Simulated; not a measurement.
# The vacancy V_O in YVO4 (I4_1/amd) at charge +1, part 2 of 2

One charge state (+1) of a vacancy in YVO4 (I4_1/amd), run in a cell of 24 host atoms with 1 O taken out.

Plane-wave PAW DFT, PBEsol; relaxation and single points of a defect supercell at fixed charge in a uniform background.

So far: The starting structure; Relaxation, PBEsol.

## (3) Single point

Level of this step: plane-wave PAW DFT, PBEsol; single point of a charged defect supercell on the structure relaxed with PBEsol; PAW set soft_1.

Defect states can disperse in a cell of this size, so the energy is taken again at a 2×2×2 shifted mesh, on the relaxed structure. This run also reports how far each state near the gap is spread, and the spin density at the nuclei.

The sampling is now a 2×2×2 shifted mesh.

qp1_M1.point/input.yaml reads:

```yaml
crystal:
  checkpoint: "../qp1_M1.relax.run"
  host: checkpoint
total_charge: 1
basis:
  ecutwfc: 420
  xc_grid: 2
hamiltonian:
  xc: pbesol
  pseudopotentials: { kind: paw, paw: { folder: soft_1 }, xc_functional: pbe }
kpoints:
  mp_grid: { grid: [2, 2, 2], shift: [0.5, 0.5, 0.5] }
magnetization:
  spin_polarized: true
  initial_magnetization: 1
  spin_locking: { lock_magnetization: hard }
scf:
  occupations: { method: fermi_dirac, width: 0.01 }
  max_iter: 60
output:
  forces: true
  eigenvalues: true
  charged_corrections:
    epsilon: [4.01, 4.01, 4.89]
    static_epsilon: [9.78, 9.78, 15.47]
    defect_position: [0.184622, 0.5, 0.575205]
  eigenstates: { localisation: true }
  populations: true
  efg: {}
checkpoint:
  read: "../qp1_M1.relax.run"
  write: "../qp1_M1.point.run"
  compress: false
  write_wavefunctions: false
  write_every: 100000
```

Command:

```console
dft run input.yaml --threads 4 --pin off --max-ram 15073MiB --backend cpu --events-out ev --progress --plain --runs-dir out
```

Numbers of over 12 decimals in the logs are rounded to 6 here.

Output:

```text
[...]
crystal.checkpoint: the structure is that of <dir>, a `relax` run, at its step 7: its result, under pbesol at a charge of 1 e; 23 atoms read, 0 with a starting moment; crystal.structure_sha256 for this input is
Y: output.efg is read without spin–orbit coupling, which moves field gradients at and beside such atoms by some per cent and up to a factor of two; PAW files take it under magnetization.noncollinear and magnetization.spin_orbit
[...]
Crystal: 23 atoms, lattice volume = 315.274 Å³
Basis set: ecut = 420 eV, 6121 PW (Γ), exchange–correlation on 96×96×90 points (8 copies of the dense FFT grid, shifted against one another)
Bands: 116, of which v1, the nominal top of the filled ones, is band 93 counted from 1 (92 counted from 0)
Symmetry: 1 space group operations
[...]
k-points: 4 of 8 (time reversal used)
[...]
Stability of the state it starts from, as read at its close in the collinear treatment: not read negative (Ritz values of 1 − χ₀K, real part plus size of imaginary part, from 1.1 to 2.2, by its mixing steps under no symmetry); [...]
Starting moments: Σ|m| = 1 μB on 23 of 23 sites; this step starts from the density that it was given
[...]
iter 1 solved again at ethr=5.56e-7 eV; its pass at ethr=3.10e-3 eV (dr2=1.03e-3 eV) is discarded
[...]
SCF iter   9: F=-35173.348795 eV  HF=-35173.348795 eV  |F-HF|=1.74e-8  |Δ(HF+E_count)|=  3.13e-10  Δρ=1.55e-6 (↑1.55e-6 ↓1.48e-6)  dr2=2.81e-8  dr2_m=4.36e-10  M=1.000 μB ∫|m|=1.177 μB  ethr=5.41e-11  ⟨swp⟩=2.0  Hψ=2323  notcnv=0
SCF 1 converged in 9 iterations: F = -35173.348795 eV  dr2 = 2.81e-8
[...]
SCF converged after 9 iterations
[...]
Magnetization: 1.0000 μB (93.0000 up, 92.0000 down)
Absolute magnetization: 1.1779 μB (∫|ρ↑−ρ↓|, with the PAW one-centre terms)
[...]
Per-site moments (μB) at R_I (Å): [(0.000191606, 0.944390), (0.00347418, 0.928098), (0.00626187, 0.930062), [... 20 left out ...]
Free energy (F): -35173.348795 eV
[...]
Internal energy: -35173.348795 eV  (E = F + TS)
E sigma→0 (E₀):  -35173.348795 eV
Fermi energy:    8.111242 (↑ 8.169037, ↓ 7.437830) eV
[...]
--- Forces (eV/Å), atoms counted from 1 ---
  atom   1  Y      0.01423474     0.02402029    -0.00223961
  atom   2  Y      0.02575374    -0.02120025     0.00587601
  atom   3  Y      0.01187401     0.02604723     0.03173214
  [... 3 atoms left out ...]
  atom   7  V      0.01674536     0.04042371     0.00187966
  [... 2 atoms left out ...]
  atom  10  O     -0.00127006    -0.00478230    -0.01990905
  atom  11  O      0.00411132     0.01855902    -0.04693284
  [... 1 atom left out ...]
  atom  13  O     -0.00288095     0.02006466     0.05106104
  [... 1 atom left out ...]
  atom  15  O     -0.02939727     0.00142565     0.00662490
  atom  16  O      0.01245256    -0.03385534    -0.01506097
  [... 3 atoms left out ...]
  atom  20  O     -0.00675934     0.00294062    -0.02385917
  [... 1 atom left out ...]
  atom  22  O     -0.00728224    -0.04099376     0.02723041
  [... 1 atom left out ...]
  max |Σ_I F_I| component: 5.73e-5 eV/Å
--- PAW observables at the nuclei: V_zz in 10²¹ V/m², potentials from the cell's mean, atoms counted from 1 ---
  [... 2 lines on atoms farther from the defect left out ...]
  atom   2  Y  V_zz =    +9.123341   η = 0.8470   by run symmetry: allowed
            electrostatic potential = -5713.375283 V   contact ρ = 458739.256489 e/Å³   contact ρ_s (e/Å³): all electrons +0.196890, valence +0.196176
  atom   3  Y  V_zz =    +6.869409   η = 0.0727   by run symmetry: allowed
[...]
atom   7  V  V_zz =   +11.447120   η = 0.6676   by run symmetry: allowed
[...]
atom  10  O  V_zz =    -2.386932   η = 0.3401   by run symmetry: allowed
[...]
atom  11  O  V_zz =    +1.156603   η = 0.3237   by run symmetry: allowed
[...]
atom  13  O  V_zz =    +1.154160   η = 0.3235   by run symmetry: allowed
[...]
atom  15  O  V_zz =    -3.627034   η = 0.9341   by run symmetry: allowed
[...]
atom  16  O  V_zz =    +2.725825   η = 0.4504   by run symmetry: allowed
[...]
atom  20  O  V_zz =    -2.631194   η = 0.8376   by run symmetry: allowed
[...]
atom  22  O  V_zz =    +2.718702   η = 0.4608   by run symmetry: allowed
[...]
F Makov-Payne    = n/a  (the rows are of the electrons' constant alone; dft place-levels tells what screens the charge)
[...]
--- Band table (eV; the first three rows and the last of 8) ---
[...]
[... further k-points left out ...]
--- Löwdin populations: 23 sites ---
  site symbol       q [e]    m [muB]
     0      Y      9.8254     0.0032
     1      Y      9.8026     0.0424
     2      Y      9.8609     0.0567
  [... 3 atoms left out ...]
     6      V     11.7012     0.8922
  [... 2 atoms left out ...]
     9      O      6.6012     0.0023
    10      O      6.5806     0.0081
  [... 1 atom left out ...]
    12      O      6.5818     0.0082
  [... 1 atom left out ...]
    14      O      6.5716    -0.0320
    15      O      6.5342    -0.0151
  [... 3 atoms left out ...]
    19      O      6.6087     0.0021
  [... 1 atom left out ...]
    21      O      6.5344    -0.0156
  [... 1 atom left out ...]
  spilling = 0.003594 (of n_electrons = 185.000000)
```

Run time: 12 s. Hardware: 4 threads of Intel Xeon Platinum 8488C (Sapphire Rapids), shared host; peak memory 1.1 GiB; 43 s of CPU time.

The column dr2 measures how far the density is from self-consistency, as an energy; F and HF (Harris–Foulkes) agree once it is small.

Under PBEsol at a 2×2×2 shifted mesh the largest force component on this structure is 0.07 eV/Å.

States next to the filling edge at the first k-point, on the run's own zero (eigenstates.tsv). The participation number counts the atoms that a state is spread over, of 23; bands count from 0.

| spin | band | energy (eV) | occupation | participation | largest share on | share |
| --- | --- | --- | --- | --- | --- | --- |
| down | 86 | 5.490 | 1.00 | 13.2 | O18 | 0.14 |
| down | 87 | 5.596 | 1.00 | 13.4 | O10 | 0.13 |
| down | 88 | 5.743 | 1.00 | 9.3 | O17 | 0.19 |
| down | 89 | 5.801 | 1.00 | 9.9 | O9 | 0.18 |
| down | 90 | 5.900 | 1.00 | 8.7 | O14 | 0.15 |
| down | 91 | 6.079 | 1.00 | 10.6 | O14 | 0.15 |
| down | 92 | 8.788 | 0.00 | 2.4 | V7 | 0.63 |
| down | 93 | 9.305 | 0.00 | 2.2 | V7 | 0.66 |
| down | 94 | 9.355 | 0.00 | 2.2 | V7 | 0.66 |
| down | 95 | 9.588 | 0.00 | 4.0 | V6 | 0.48 |
| down | 96 | 9.706 | 0.00 | 2.6 | V6 | 0.61 |
| up | 87 | 5.593 | 1.00 | 13.6 | O10 | 0.13 |
| up | 88 | 5.738 | 1.00 | 9.2 | O17 | 0.19 |
| up | 89 | 5.798 | 1.00 | 10.0 | O9 | 0.18 |
| up | 90 | 5.895 | 1.00 | 8.8 | O14 | 0.16 |
| up | 91 | 6.075 | 1.00 | 10.5 | O14 | 0.15 |
| up | 92 | 7.407 | 1.00 | 2.1 | V7 | 0.69 |
| up | 93 | 8.910 | 0.00 | 2.2 | V7 | 0.65 |
| up | 94 | 8.985 | 0.00 | 2.1 | V7 | 0.67 |
| up | 95 | 9.565 | 0.00 | 3.7 | V6 | 0.50 |
| up | 96 | 9.643 | 0.00 | 2.7 | V6 | 0.60 |
| up | 97 | 9.958 | 0.00 | 6.4 | V5 | 0.32 |

Under PBEsol at the first k-point of a 2×2×2 shifted mesh, the highest filled state is spin up, spread over 2 of 23 atoms, and the lowest empty one, 1.38 eV above it, is spin down, spread over 2 of 23 atoms.

Löwdin populations of the atoms near the centre, and their excess over far atoms of the same element, which can also hold differences between inequivalent host sites (the log counts sites from 0):

| atom | distance from the centre (Å) | electrons | excess |
| --- | --- | --- | --- |
| V7 | 1.73 | 11.701 | 0.159 |
| Y2 | 2.41 | 9.803 | -0.022 |
| O20 | 2.48 | 6.609 | 0.027 |
| O15 | 2.53 | 6.572 | -0.010 |
| Y3 | 2.58 | 9.861 | 0.036 |
| O22 | 2.81 | 6.534 | -0.047 |
| O16 | 2.82 | 6.534 | -0.047 |
| O13 | 2.89 | 6.582 | 0.000 |

The largest moments in the atoms' spheres: V7 0.44, O15 -0.03, O22 -0.02, O16 -0.02, O13 0.01, O11 0.01 μB.

Isotropic hyperfine couplings from the contact spin densities (Fermi contact term with core polarisation, no dipolar part), the largest:

| atom | isotope | distance from the centre (Å) | contact spin density (e/Å³) | A (MHz) |
| --- | --- | --- | --- | --- |
| V7 | 51V | 1.73 | 5.19 | 906.2 |
| Y3 | 89Y | 2.58 | 0.240 | -7.8 |
| Y2 | 89Y | 2.41 | 0.197 | -6.4 |
| O20 | 17O | 2.48 | 0.0557 | -5.0 |
| O11 | 17O | 2.90 | 0.0488 | -4.4 |
| O13 | 17O | 2.89 | 0.0483 | -4.3 |
| V6 | 51V | 3.39 | 0.0150 | 2.6 |
| O22 | 17O | 2.81 | -0.0262 | 2.4 |
| O12 | 17O | 2.98 | 0.0254 | -2.3 |
| O16 | 17O | 2.82 | -0.0252 | 2.3 |

## (4) A series in k-mesh

qp1_M1.s0/input.yaml, as its differences from qp1_M1.point/input.yaml of step 3:

```diff
@@ -11,3 +11,3 @@
 kpoints:
-  mp_grid: { grid: [2, 2, 2], shift: [0.5, 0.5, 0.5] }
+  mp_grid: { grid: [1, 1, 1] }
 magnetization:
@@ -26,8 +26,5 @@
     defect_position: [0.184622, 0.5, 0.575205]
-  eigenstates: { localisation: true }
-  populations: true
-  efg: {}
 checkpoint:
   read: "../qp1_M1.relax.run"
-  write: "../qp1_M1.point.run"
+  write: "../qp1_M1.s0.run"
   compress: false
```

Single points on the same structure, on Intel Xeon Platinum 8488C (Sapphire Rapids), shared host:

| setting | threads | energy less the last (eV) | largest force (eV/Å) | SCF cycles | time | peak memory (GiB) |
| --- | --- | --- | --- | --- | --- | --- |
| 1x1x1 Gamma | 4 | 0.5111 | 0.408 | 11 | 2.5 s | 0.60 |
| 1x1x1 zone corner | 4 | -0.5381 | 0.456 | 11 | 2.5 s | 0.71 |
| 2x2x2 Gamma | 4 | 0.0056 | 0.062 | 9 | 8.1 s | 1.3 |
| 2x2x2 shifted | 4 | -0.0034 | 0.074 | 9 | 8.6 s | 1.1 |
| 3x3x3 Gamma | 4 | 0.0000 | 0.068 | 9 | 27 s | 1.5 |

From the caveats of place-levels on the PBEsol run of this state at a 2×2×2 shifted mesh, each cut to its opening words:

- charge +1 (1 μB): its alignment with the host at atomic sites is doubtful: the mean over the far sites moves by +0.1363 eV from their farther parts to their nearer, more than [...]
- charge +1 (1 μB): the far atoms show a dipole or second moment of the defect's charge, for which the correction takes or leaves out 0.057 eV: further moments aren't read, and [...]
- charge +1 (1 μB): its displacements don't fall off away from the defect: farther atoms stand 0.05 Å off the host's places

## (5) Results

| Property | Result |
| --- | --- |
| charge | +1 |
| total moment | 1.00 μB, locked in the input |
| energy gained in the first finished relaxation of this state as set up | 1.02 eV, from the randomly displaced start |
| largest displacement from the ideal sites | 0.19 Å |
| atoms nearest to the centre | V 1.73, Y 2.41, O 2.48, O 2.53, Y 2.58, O 2.81, O 2.82 Å |
| correction by place-levels, image charge and alignment (PBEsol) | 0.04 eV |
| highest filled state at the first k-point | spin up, spread over 2 of 23 atoms |
| lowest empty state at the first k-point | 1.38 eV above it, spin down, spread over 2 of 23 atoms |
| largest contact hyperfine coupling | 906 MHz (51V, V7) |

At charge +1 the cell relaxes by 1.02 eV from its start (a figure that depends in part on that start) in its first finished relaxation; after the last one (PBEsol) atoms stand up to 0.19 Å from the ideal sites; at the first k-point the highest filled state is spread over 2 of 23 atoms and the lowest empty one lies 1.38 eV above it. place-levels (PBEsol) holds charge +1 at 1 μB, and puts (+1/0) at 2.44 eV above the valence top, with a gap of 2.93 eV. The energy fell by 1.015 eV from the randomly displaced start; against the sites as typed, O20 ends farthest off, by 0.19 Å, once the mean shift is taken out. Against a neutral run at the same places, place-levels reads the difference in charge as narrow (0.91 Å where it is widest against the cell, wide from 1.08 Å); the carrier so read can be that of either run. Limits: the images are only 6.2 Å apart; PBEsol makes the gap too small and tends to spread out bound carriers.

[Logs are printed without paths, hosts, clocks, repeated set-up lines and the standing remarks that a program may print on its own settings, such as how far it seeks lower states.]

[Hosts, paths, dates, database ids (printed as entryN), source tags and the programs' standing remarks are cut or masked in the printed files.]

[A defect's name tells the site on which it was built; relaxed atoms can leave that site.]

[For some hosts the program warned that the k-mesh of the response run may be too coarse for force constants and the static dielectric constant; such warnings are not shown here.]
